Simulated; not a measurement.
# Optical spectrum of HgSe (model structure), level by level

How far do the settings move the optical read-outs of HgSe (model structure)? The cell was made here by substitution or stacking, whether or not such a phase is known.

Program: an electronic-structure code. Level of theory: DFT, PBE, plane-wave PAW, default files, scalar-relativistic, independent-particle optical response without local fields. Results are calculated unless marked as measured.

### 1. The starting structure

The cell holds 4 atoms: 2 Hg and 2 Se. Cell: a = 4.260 Å, b = 4.260 Å, c = 30.002 Å, α = 90.0°, β = 90.0°, γ = 90.0°. All Zn replaced by Hg in a single layer of ZnSe. Vacuum lies along c. The height across the vacuum is the one that the program set for its solve, not the one typed.

### 2. Relaxation

The structure was built or cut out here, so it is relaxed before any spectrum is computed.

This step: DFT, PBE, plane-wave PAW, default files, scalar-relativistic, relaxation.

The input, input.yaml:

```yaml
crystal:
  lattice:
    - [4.26046778, 0.0, 0.0]
    - [0.0, 4.26046778, 0.0]
    - [0.0, 0.0, 18.9900116]
  atoms:
    - { symbol: Hg, position: [0.0, 0.5, 0.5] }
    - { symbol: Hg, position: [0.5, 0.0, 0.5] }
    - { symbol: Se, position: [0.0, 0.0, 0.41834628] }
    - { symbol: Se, position: [0.5, 0.5, 0.58165372] }
  periodic: [true, true, false]
kpoints:
  mp_grid: { grid: [6, 6, 1] }
scf:
  occupations: { method: fermi_dirac, width: 0.05 }
hamiltonian:
  xc: pbe
  pseudopotentials: { kind: paw }
output:
  forces: true
  stress: true
relax:
  f_tol: 0.02
  max_steps: 50
  cell: {}
```

Command:

```bash
$ dft run input.yaml --threads 4 --pin off --max-ram 8192MiB --backend cpu --events-out ev --progress --plain --runs-dir out
```

Numbers of over 12 decimals in the logs are rounded to 6 here.

The log of the run:

```text
[...]
F+E_penalty+E_count = -38564.99634575 eV   max|allowed force component| = 5.863e-3 eV/Å   (the final SCF, on the basis selected at the relaxed cell)
  cell:  # Å, volume = 624.4216 Å³
    - [4.562058, 0.0, 0.0]
    - [0.0, 4.562058, 0.0]
    - [0.0, 0.0, 30.002420]
  atoms:
    - { symbol: Hg, position: [0, 0.5, 0.316475] }
    - { symbol: Hg, position: [0.5, 0, 0.316475] }
    - { symbol: Se, position: [0, 0, 0.262635] }
    - { symbol: Se, position: [0.5, 0.5, 0.370314] }
[key lines of the parts left out:]
SCF converged after 9 iterations
Free energy (F): -38564.996346 eV
Fermi energy:    -5.545311 eV
P = ½ c Tr σ = 0.0132 N/m
```

Elapsed: 14 s, on 4 threads of Intel Xeon Platinum 8559C (Emerald Rapids), shared host; peak memory 1.1 GiB; 51 s of CPU time.

With the open boundary the program solves in a cell lengthened to 30.0 Å along the normal; volumes below are of that cell.

Relaxation path:

```csv
step,energy less that of the first step (eV),largest force component (eV/Å),volume (Å³)
1,0.0000,2.1055,544.59
2,-0.5284,0.0127,560.50
3,-0.6192,0.0107,591.11
4,-0.6475,0.0056,617.78
5,-0.6486,0.0053,624.42
6*,-0.6509,0.0059,624.42
```

Relaxation steps marked * repeat the geometry before them on a plane-wave basis chosen anew for their cell, so energy and pressure can jump there.

The run keeps the 16 symmetry operations that it works with, so distortions that break them were not tested.

```csv
cell as run,before,after,change
a (Å),4.260,4.562,+7.1 %
b (Å),4.260,4.562,+7.1 %
```

The atoms that moved most (Å, along periodic axes as changes of fractional coordinates times the final cell, across vacuum about the mean position):

```csv
atom,dx,dy,dz,length
Se3,0.000,0.000,-0.065,0.065
Se4,0.000,0.000,0.065,0.065
```

The relaxed structure:

```xyz
4
Lattice="4.5621 0.0000 0.0000 0.0000 4.5621 0.0000 0.0000 0.0000 30.0024" Properties=species:S:1:pos:R:3
Hg    0.0000    2.2810    9.4950
Hg    2.2810    0.0000    9.4950
Se    0.0000    0.0000    7.8797
Se    2.2810    2.2810   11.1103
```

The relaxation ends with a largest force component of 0.0059 eV/Å.

### 3. Spectrum

The spectrum is a sum over vertical transitions between filled and empty bands at the fixed density, so many empty bands are needed.

This step: DFT, PBE, plane-wave PAW, default files, scalar-relativistic, independent-particle optical response without local fields.

The input, input.yaml:

```yaml
crystal:
  lattice:
    - [4.5620580743, 0.0, 0.0]
    - [0.0, 4.5620580743, 0.0]
    - [0.0, 0.0, 18.23]
  atoms:
    - { symbol: Hg, position: [0.0, 0.5, 0.5] }
    - { symbol: Hg, position: [0.5, 0.0, 0.5] }
    - { symbol: Se, position: [0.0, 0.0, 0.4113927681] }
    - { symbol: Se, position: [0.5, 0.5, 0.5886072319] }
kpoints:
  mp_grid: { grid: [6, 6, 1] }
scf:
  occupations: { method: fixed }
hamiltonian:
  xc: pbe
  pseudopotentials: { kind: paw }
output:
  optics:
    e_range: [0, 10]
    de: 0.05
    sigma: 0.05
    nscf_kmesh: { grid: [10, 10, 1] }
    bands: { spectra_wanted_up_to: 10 }
```

The log of the run:

```text
[...]
Crystal: 4 atoms, lattice volume = 379.410 Å³
Basis set: ecut = 420 eV, 7421 PW (Γ)
Bands: 44, of which v1, the nominal top of the filled ones, is band 36 counted from 1 (35 counted from 0)
[...]
k-points: 10 of 36
[...]
SCF 1 converged in 10 iterations: F = -38564.996379 eV  dr2 = 3.07e-12
[...]
SCF converged after 10 iterations
Free energy (F): -38564.996379 eV
[...]
Fermi energy:    -1.612188 eV
[...]
(head of the table of spectra)
# eps_inf(xx yy zz) = 4.387808 4.387808 3.346757
# eps_inf_bands = all
# eps_inf_summed_bands(xx yy zz) = 4.298075 4.298075 3.256214
# eps_inf_completed(xx yy zz) = 4.387808 4.387808 3.346757
# k_sum = mesh_cells
# eps2_relative_error = 0.0008
# eps_inf_relative_error = 0.0038
# f_sum_n_eff(xx yy zz) = 21.491513 21.491513 21.304675 of n_electrons = 72.000000
# f_sum_n_eff_momentum_only(xx yy zz) = 17.189677 17.189677 17.028982
# n_bands = 72
# n_bands_set_by = photon_energy
# valid_up_to_ev = 14.190575
# evaluated_top_ev = 129.600000
# all_electron_strengths = true
# band_completion = completed
# lanczos_steps = 12
# wanted_up_to_ev = 10.000000
# change_inside_cells = 0.0013 (estimated)
```

The job ended after 25 s (4 threads; peak memory 1.6 GiB).

Numbers from this step:

```
static polarisability along x                         : 4.915 Å
onset (0.5 % absorbance, or the direct gap if higher) : 1.264 eV
strongest absorbance peak                             : 6.136 eV
peak absorbance                                       : 21.54 %
least direct gap on the mesh                          : 0.4982 eV
bands summed                                          : 72
spectra valid up to                                   : 14.19 eV
program's estimate of the k-sum error in Im epsilon   : 0.08 %
electrons in the f-sum                                : 21.49
```

The absorbance of the free sheet, E ∥ x or y has structure finer than the step of the table below, so its rows give means over 0.25 eV, whole bins alone (the curve runs from 0 to 10 eV). Peaks (eV: height): 2.600: 17.1, 6.150: 21.4, 7.750: 11.8.

Table of absorbance of the free sheet, E ∥ x or y by photon energy; means over each step:

photon energy (eV), absorbance of the free sheet, E ∥ x or y (%) and a bar:
```
     1.00        0.0 
     1.25        0.8 #
     1.50        2.7 ####
     1.75        3.2 #####
     2.00        5.0 ########
     2.25       11.1 #################
     2.50       14.5 #######################
     2.75       12.1 ###################
     3.00        7.3 ###########
     3.25        5.4 ########
     3.50        4.3 #######
     3.75        3.7 ######
     4.00        3.2 #####
     4.25        2.8 ####
     4.50        2.4 ####
     4.75        2.7 ####
     5.00        4.3 #######
     5.25        7.5 ############
     5.50       12.9 ####################
     5.75       17.6 ############################
     6.00       19.1 ##############################
     6.25       16.3 ##########################
     6.50       10.9 #################
     6.75        9.7 ###############
     7.00        9.2 ##############
     7.25        6.8 ###########
     7.50        6.4 ##########
     7.75       10.0 ################
     8.00        9.0 ##############
     8.25        8.9 ##############
     8.50        6.5 ##########
     8.75        5.8 #########
     9.00        5.2 ########
     9.25        2.9 #####
     9.50        2.6 ####
     9.75        2.6 ####
```

### 4. Open boundary along the normal

A sheet's results per area should not hang on the cell's height; this step tests that.

input.yaml, as its differences from that of step 3:

```diff
@@ -10,2 +10,3 @@
     - { symbol: Se, position: [0.5, 0.5, 0.5886072319] }
+  periodic: [true, true, false]
 kpoints:
```

The log of the run:

```text
[...]
Crystal: 4 atoms, lattice volume = 629.808 Å³
Basis set: ecut = 420 eV, 12349 PW (Γ)
Bands: 44, of which v1, the nominal top of the filled ones, is band 36 counted from 1 (35 counted from 0)
[...]
k-points: 10 of 36
[...]
SCF 1 converged in 10 iterations: F = -38564.996318 eV  dr2 = 7.65e-13
[...]
SCF converged after 10 iterations
Free energy (F): -38564.996318 eV
[...]
Fermi energy:    -5.827950 eV
[...]
(head of the table of spectra)
# eps_inf(xx yy zz) = 3.040957 3.040957 2.413576
# eps_inf_bands = all
# eps_inf_summed_bands(xx yy zz) = 2.987189 2.987189 2.359169
# eps_inf_completed(xx yy zz) = 3.040957 3.040957 2.413576
# k_sum = mesh_cells
# eps2_relative_error = 0.0008
# eps_inf_relative_error = 0.0039
# f_sum_n_eff(xx yy zz) = 21.550999 21.550999 21.330556 of n_electrons = 72.000000
# f_sum_n_eff_momentum_only(xx yy zz) = 17.227281 17.227281 17.036474
# n_bands = 82
# n_bands_set_by = photon_energy
# valid_up_to_ev = 14.443610
# evaluated_top_ev = 129.800000
# all_electron_strengths = true
# band_completion = completed
# lanczos_steps = 10
# wanted_up_to_ev = 10.000000
# change_inside_cells = 0.0007 (estimated)
```

Elapsed: 44 s, on 4 threads; peak memory 2 GiB.

Read-outs, printed or worked out from the files:

| Quantity | Value |
| --- | --- |
| peak absorbance | 21.59 % |
| bands summed | 82 |
| spectra valid up to | 14.44 eV |
| electrons in the f-sum | 21.55 |

The absorbance of the free sheet has structure finer than the step of the table below, so its rows give means over 0.25 eV, whole bins alone (the curve runs from 0 to 10 eV). Peaks (eV: height): base run 2.600: 17.1, 6.150: 21.4, 7.750: 11.8; open boundary along the normal 2.600: 17.1, 6.150: 21.4, 7.750: 12.1.

The runs together. Absorbance of the free sheet against photon energy; means over each step:

```csv
photon energy (eV),base run (%),open boundary along the normal (%)
1.00,0.00163,0.00163
1.25,0.782,0.781
1.50,2.66,2.66
1.75,3.24,3.24
2.00,4.97,4.97
2.25,11.1,11.1
2.50,14.5,14.5
2.75,12.1,12.1
3.00,7.27,7.27
3.25,5.37,5.37
3.50,4.32,4.32
3.75,3.68,3.68
4.00,3.21,3.21
4.25,2.80,2.80
4.50,2.37,2.37
4.75,2.67,2.67
5.00,4.33,4.34
5.25,7.50,7.52
5.50,12.9,12.8
5.75,17.6,17.5
6.00,19.1,19.3
6.25,16.3,16.3
6.50,10.9,10.9
6.75,9.68,9.44
7.00,9.17,8.99
7.25,6.77,6.80
7.50,6.42,7.08
7.75,9.95,10.1
8.00,8.97,8.63
8.25,8.87,7.82
8.50,6.54,7.35
8.75,5.81,6.21
9.00,5.18,4.69
9.25,2.91,3.12
9.50,2.55,2.68
9.75,2.57,2.54
```

The static polarisability stays at 4.91 Å, the least direct gap stays at 0.498 eV, the onset stays at 1.26 eV and the strongest peak stays at 6.14 eV, at 1.8 times the base run's time.

### 5. Spin-orbit coupling

Spin-orbit coupling splits p, d and f bands, most on heavy atoms, and doubles the states to solve for.

This step: DFT, PBE, plane-wave PAW, default files, with spin-orbit coupling, independent-particle optical response without local fields.

input.yaml, as its differences from that of step 4:

```diff
@@ -10,3 +10,2 @@
     - { symbol: Se, position: [0.5, 0.5, 0.5886072319] }
-  periodic: [true, true, false]
 kpoints:
@@ -17,3 +16,6 @@
   xc: pbe
-  pseudopotentials: { kind: paw }
+  pseudopotentials: { kind: paw_fr }
+magnetization:
+  noncollinear: true
+  spin_orbit: true
 output:
```

The log of the run:

```text
[...]
Crystal: 4 atoms, lattice volume = 379.410 Å³
Basis set: ecut = 420 eV, 7421 PW (Γ)
Bands: 88, of which v1, the nominal top of the filled ones, is band 72 counted from 1 (71 counted from 0)
[...]
k-points: 10 of 36
[...]
SCF 1 converged in 11 iterations: F = -38646.594191 eV  dr2 = 1.66e-12
[...]
SCF converged after 11 iterations
Magnetization: |M| = 0.0000 μB,  M = (+0.0000, +0.0000, +0.0000) μB
[...]
Free energy (F): -38646.594191 eV
[...]
Fermi energy:    -1.520138 eV
[...]
(head of the table of spectra)
# eps_inf(xx yy zz) = 4.460410 4.460410 3.323062
# eps_inf_bands = all
# eps_inf_summed_bands(xx yy zz) = 4.370150 4.370150 3.232086
# eps_inf_completed(xx yy zz) = 4.460410 4.460410 3.323062
# k_sum = mesh_cells
# eps2_relative_error = 0.0008
# eps_inf_relative_error = 0.0038
# f_sum_n_eff(xx yy zz) = 21.491478 21.491478 21.312469 of n_electrons = 72.000000
# f_sum_n_eff_momentum_only(xx yy zz) = 17.251539 17.251539 17.100482
# n_bands = 144
# n_bands_set_by = photon_energy
# valid_up_to_ev = 14.091657
# evaluated_top_ev = 129.350000
# all_electron_strengths = true
# band_completion = completed
# lanczos_steps = 11
# wanted_up_to_ev = 10.000000
# change_inside_cells = 0.0009 (estimated)
```

It took 3.6 min on 4 threads; peak memory 3.8 GiB; 13 min of CPU time.

Read-outs, printed or worked out from the files:

```
static polarisability along x                         : 5.020 Å
onset (0.5 % absorbance, or the direct gap if higher) : 1.200 eV
strongest absorbance peak                             : 5.972 eV
peak absorbance                                       : 20.28 %
least direct gap on the mesh                          : 0.4651 eV
bands summed                                          : 144
spectra valid up to                                   : 14.09 eV
electrons in the f-sum                                : 21.49
```

The absorbance of the free sheet has structure finer than the step of the table below, so its rows give means over 0.25 eV, whole bins alone (the curve runs from 0 to 10 eV). Peaks (eV: height): base run 2.600: 17.1, 6.150: 21.4, 7.750: 11.8; spin-orbit coupling 2.650: 16.9, 5.950: 20.1, 7.600: 12.2.

The runs together. The absorbance of the free sheet by photon energy; means over each step:

```csv
photon energy (eV),base run (%),spin-orbit coupling (%)
0.25,0,2.0e-5
0.50,0,0.0306
0.75,1.5e-4,0.0681
1.00,0.00163,0.0644
1.25,0.782,1.25
1.50,2.66,2.59
1.75,3.24,3.33
2.00,4.97,5.28
2.25,11.1,10.1
2.50,14.5,13.3
2.75,12.1,12.7
3.00,7.27,7.39
3.25,5.37,5.42
3.50,4.32,4.33
3.75,3.68,3.68
4.00,3.21,3.22
4.25,2.80,2.84
4.50,2.37,2.56
4.75,2.67,4.85
5.00,4.33,8.25
5.25,7.50,8.47
5.50,12.9,12.0
5.75,17.6,16.9
6.00,19.1,17.9
6.25,16.3,14.3
6.50,10.9,11.0
6.75,9.68,9.65
7.00,9.17,7.73
7.25,6.77,8.21
7.50,6.42,10.0
7.75,9.95,10.0
8.00,8.97,7.92
8.25,8.87,6.31
8.50,6.54,4.25
8.75,5.81,4.63
9.00,5.18,4.27
9.25,2.91,3.77
9.50,2.55,4.08
9.75,2.57,4.32
```

The static polarisability goes from 4.91 to 5.02 Å, the least direct gap goes from 0.498 to 0.465 eV, the onset goes from 1.26 to 1.20 eV and the strongest peak goes from 6.14 to 5.97 eV, at 8.6 times the base run's time.

### 6. The ladder

Times are for 4 threads of Intel Xeon Platinum 8559C (Emerald Rapids), shared host. Results by setting:

```csv
no.,run,least direct gap on the mesh (eV),static polarisability along x (Å),"onset (0.5 % absorbance, or the direct gap if higher) (eV)",strongest absorbance peak (eV),time,memory (GiB)
1,spectrum,0.4982,4.915,1.264,6.136,25 s,1.6
2,open boundary along the normal,0.4982,4.915,1.264,6.136,44 s,2.0
3,spin-orbit coupling,0.4651,5.020,1.200,5.972,3.6 min,3.8
```

### 7. Outcome

* static polarisability along x: 4.91 Å
* onset (0.5 % absorbance, or the direct gap if higher): 1.26 eV
* strongest absorbance peak: 6.14 eV
* peak absorbance: 21.5 %

The static polarisability moves most in “spin-orbit coupling” (+2 %). It changes by under 1 % in “open boundary along the normal”. The absorbance passes 0.5 % only at 1.26 eV, 0.77 eV above the least direct gap: the lowest transitions are weak or forbidden for this polarisation, or few states take part. Across the runs of step 6 the least direct gap on the mesh runs from 0.465 eV (spin-orbit coupling) to 0.498 eV (spectrum), while the wall time spans a factor of 8.6. Excitons and phonon-assisted transitions are missing, and so are local fields; PBE gaps are as a rule too small, which pulls the onset down and the polarisability up, while the missing spin-orbit coupling works the other way with such heavy atoms. In the base run ε includes the program's bounded estimate of what the bands above those summed add. Spin-orbit coupling is left out of the base run although heavy atoms are present. In the base run the cell is 18.2 Å high, and the in-plane polarisability is (ε − 1) times that height over 4π; a run in another cell uses its own height.

[Logs are printed without paths, hosts, clocks, repeated set-up lines and the standing remarks that a program may print on its own settings, such as how far it seeks lower states.]

[Hosts, paths, dates, database ids (printed as entryN), source tags and the programs' standing remarks are cut or masked in the printed files.]
